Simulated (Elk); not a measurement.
# Boron arsenide film, 10 nm thick, in near-ultraviolet light: optical constants and absorbed share by ray optics and by interference

I want to know how much ultraviolet light a 10 nm film of cubic boron arsenide takes up, because that share sets the carriers or the heat a light beam leaves in it. Adding up rays is quick. The film is much thinner than the wavelength, however, so I check the ray result against the coherent solution with the same optical constants.

| quantity | symbol | value | unit | origin |
| --- | --- | --- | --- | --- |
| origin of the cell | cell | measured (diffraction) | – | structure |
| k-point mesh of the calculation | k | 17×17×17 | – | setting of the run |
| Lorentzian broadening of the spectrum | η | 0.1 | eV | setting of the run |
| least direct gap | E_g^dir | 3.246 | eV | computed [1] |
| photon energy | E | 3.797 | eV | chosen condition |
| ε₁ at that energy | ε_1 | 19.29 | – | computed [2] |
| ε₂ at that energy | ε_2 | 6.840 | – | computed [2] |
| film thickness | d | 10 | nm | chosen condition |
| refractive index of the substrate | n_s | 1.5 | – | chosen condition |

[1] Computed: Elk 11.2.3, DFT, PBEsol, all-electron APW+lo, Dirac cores, scalar-relativistic bands, ground state.

[2] Computed: Elk 11.2.3, DFT, PBEsol, all-electron APW+lo, Dirac cores, scalar-relativistic bands, independent-particle optical response without local fields.

Constants: hc = 1239.8 eV nm.

The dielectric function is computed, not measured. Starting structures of one or more of the runs came from the Crystallography Open Database. The photon energy lies 0.551 eV above the computed direct gap.

## From ε to the absorption depth

I take a plane wave E ∝ exp[i(2πNz/λ − ωt)] in a non-magnetic medium. The wave equation requires N² = ε. With N = n + iκ, the real and imaginary parts give

n² − κ² = ε₁, 2nκ = ε₂

The modulus gives n² + κ² = |ε|. Adding this to the first relation,

n = √[(|ε| + ε₁)/2], κ = ε₂/(2n)

The numbers are

λ = hc/E = 1239.8 eV nm / 3.797 eV = 326.5 nm

|ε| = √(19.29² + 6.840²) = 20.47

n = √[(20.47 + 19.29)/2] = 4.459

κ = 6.840/(2 × 4.459) = 0.7670

The field falls as exp(−2πκz/λ). The intensity goes as its square, hence e^(−αz) with

α = 4πκ/λ = 4π × 0.7670/(326.5 nm) × 10⁷ nm/cm = 2.95×10⁵ cm⁻¹

The absorption depth 1/α is roughly 34 nm, so one pass through the film removes only part of the light:

τ = e^(−αd) = exp(−2.95×10⁵ cm⁻¹ × 10 × 10⁻⁷ cm) = 0.745

## The two faces

At normal incidence the tangential electric and magnetic fields are continuous. For unit incident amplitude,

1 + r = t, N₁(1 − r) = N₂t

so that

r = (N₁ − N₂)/(N₁ + N₂), R = |r|²

For air to film, and for film to substrate, this gives

R₁ = [(4.459 − 1)² + 0.7670²]/[(4.459 + 1)² + 0.7670²] = 12.55/30.39 = 0.413

R₂ = [(4.459 − 1.5)² + 0.7670²]/[(4.459 + 1.5)² + 0.7670²] = 9.344/36.10 = 0.259

I treat the substrate as endless, which drops the weak reflection from its far side.

## Adding rays

Here I discard all phases. A share 1 − R₁ enters, and the first pass absorbs

A₁ = (1 − R₁)(1 − τ) = (1 − 0.413)(1 − 0.745) = 0.150

The way back absorbs R₂τ times as much. Each full round trip then multiplies the intensity by R₁R₂τ², and the geometric series sums to

A = (1 − R₁)(1 − τ)(1 + R₂τ) Σₘ (R₁R₂τ²)ᵐ = (1 − R₁)(1 − τ)(1 + R₂τ)/(1 − R₁R₂τ²)

A = (1 − 0.413)(1 − 0.745)(1 + 0.259 × 0.745)/(1 − 0.413 × 0.259 × 0.745²) = 0.1786/0.9406 = 0.190

## Adding amplitudes

Now I keep the phases. A round trip multiplies the amplitude by p = exp(4πiNd/λ). Seen from inside, the front face reflects with −r₁, and the two crossings of that face together give 1 − r₁². The reflected amplitude is

r = r₁ + (1 − r₁²)r₂p Σₘ (−r₁r₂p)ᵐ = (r₁ + r₂p)/(1 + r₁r₂p)

This is Airy's formula. The same series for the transmitted wave, which makes one half round trip before it first leaves, gives

t = t₁t₂√p/(1 + r₁r₂p), T = n_s|t|²

The absorbed share is then 1 − R − T.

## The coating

The same formula describes a lossless layer of index n_c on thick boron arsenide. At a quarter wave its round-trip factor is −1, and the fractions reduce to

r = (N − n_c²)/(N + n_c²)

If I neglect κ beside n, this vanishes for n_c = √n:

n_c = √4.459 = 2.11

d_c = λ/(4n_c) = 326.5 nm/(4 × 2.11) = 38.7 nm

The neglected κ leaves a reflectivity of about (κ/2n)², below one percent. On the 10 nm film the coating does much less well. It is matched to the front face alone, while light from the back face still returns and interferes with what the front reflects. Cancelling the total needs a coating designed for the whole stack.

## Phases in this film

The optical thickness in half wavelengths is

2nd/λ = 2 × 4.459 × 10 nm/326.5 nm = 0.273

The film index exceeds that of both neighbours, so the two reflections oppose each other at whole numbers of half wavelengths and add at odd numbers of quarter wavelengths. This film lies between the two cases. I put N, d and λ into the amplitudes:

amplitudes for the coherent sum: r = (r₁ + r₂p)/(1 + r₁r₂p), with R = ∣r∣², T = n_s∣t₁t₂∣²∣p∣/∣1 + r₁r₂p∣², t₁ = 1 + r₁, t₂ = 1 + r₂ (from n, κ, d and λ above):

| quantity | real part | imaginary part |
| --- | --- | --- |
| r₁ = (1 − N)/(1 + N) | −0.641 | −0.0505 |
| r₂ = (N − n_s)/(N + n_s) | 0.505 | 0.0637 |
| p = exp(4πiNd/λ) | −0.108 | 0.737 |
| R and T of the film | 0.530 | 0.272 |

The last row holds two real numbers, R in the first column and T in the second. The absorbed share is

1 − 0.530 − 0.272 = 0.198

| step | symbol | value | unit |
| --- | --- | --- | --- |
| wavelength | λ | 326.5 | nm |
| modulus of ε | ∣ε∣ | 20.47 | – |
| refractive index | n | 4.459 | – |
| extinction coefficient | κ | 0.7670 | – |
| absorption coefficient | α | 2.95×10⁵ | 1/cm |
| transmission of one pass | τ | 0.745 | – |
| reflectivity of the front face | R_1 | 0.413 | – |
| reflectivity of the back face | R_2 | 0.259 | – |
| absorbed share, single pass | A_1 | 0.150 | – |
| absorbed share, all passes added as intensities | A | 0.190 | – |
| index of the ideal coating | n_c | 2.11 | – |
| its thickness | d_c | 38.7 | nm |
| optical thickness of the film in half wavelengths | 2nd/λ | 0.273 | – |

| quantity | model | reference value | unit | model less reference |
| --- | --- | --- | --- | --- |
| absorbed share, all passes | 0.190 | 0.198 (a) | – | −0.0080 (−4.0 %) |
| absorbed share, single pass | 0.150 | 0.198 (a) | – | −0.0480 (−24 %) |
| front-face reflectivity, against the reflectance of the whole film | 0.413 | 0.530 (a) | – | −0.117 (−22 %) |

(a) Exact coherent solution for the same film (Airy's formula with the complex index).

## Why the ray sum comes so close

With these constants the film takes up about a fifth of the light. The reference is exact for this ideal film and these constants, so the comparison tests only how the passes are added. The full ray sum is 4.0 % low. The single pass is 24 % low, mostly because it omits the light returned by the back face.

The small miss of the ray sum hides two larger errors of opposite sign. The table gives |1 + r₁r₂p|² as roughly 1.2, where the ray sum has 0.9406, so interference weakens the wave inside the film by roughly a quarter in intensity. Against this, the forward and returning waves form a standing wave with its maximum near the back face. Their cross term stays positive to an optical distance of about λ/8 from that face, which is nearly the whole film, and it raises the absorption.

The balance belongs to this thickness. In a much thinner film both effects raise the absorption, and the ray sum falls well short. Near a quarter wave the cross term averages out while the weakening remains, and the ray sum is too high.

Reflection shows the interference more openly. The film reflects 0.117 more than its front face alone, but rays returning from the back would supply roughly 0.05 of that, about (1 − R₁)²R₂τ². The remainder, more than half of the excess, is interference. It comes out of the transmitted light, since the absorbed share is slightly higher than in the ray sum, not lower.

## How far I trust the constants

The larger doubt lies in ε, which both sums share. Semilocal bands place the edge too low, commonly by half an electronvolt or more in such semiconductors. That is as large as the margin above the computed gap, so this photon may lie below the direct edge of the real crystal. In that case ε₂ would be far smaller, and the absorbed share would fall strongly too, though less than in proportion, because the field inside a weakly absorbing film is stronger. Boron arsenide has an indirect gap, and the weak phonon-assisted absorption, left out of this ε, would then carry much of what remains. Excitons, also left out, sharpen the real edge. The finite k mesh and the 0.1 eV broadening also affect ε at a single energy near the edge.

## Range of validity

- **Ray sum:** it holds when the optical round trip exceeds the coherence length, or when the optical thickness varies across the beam by at least half a wavelength. For a smooth film thinner than the wavelength Airy's formula takes over, even in broadband light.
- **Thick film:** when αd is well above one, the back face no longer matters and both sums tend to 1 − R₁.
- **Coating rule:** it needs κ well below n and a crystal several absorption depths thick. Otherwise the index and thickness must be found from the coherent formula for the stack.
- **Both sums:** they assume normal incidence, flat faces and weak light. Oblique light needs the Fresnel formulas for each polarisation, and intense light an ε that depends on intensity.
- **Temperature and size:** heating shifts and broadens the edge, so ε must be taken at the working temperature. In films of a few atomic layers, confinement and surfaces replace the bulk ε.

Wall times in the study that this comes from, which may hold more runs than are used here (Elk, PBEsol, LAPW, BAs, 2 atoms), all on 4 threads of Intel Xeon at 2.50GHz (Skylake/Cascade Lake), shared host:

| run | k-mesh | runs | wall time |
| --- | --- | --- | --- |
| SCF | 12×12×12 | 4 | 22 to 40 s each |
| SCF | 17×17×17 | 2 | 42 to 49 s each |
| independent-particle spectrum | 17×17×17 | 1 | 15 s |

Each time is that of one step. Some steps read the files of earlier runs, which need not all be listed here.
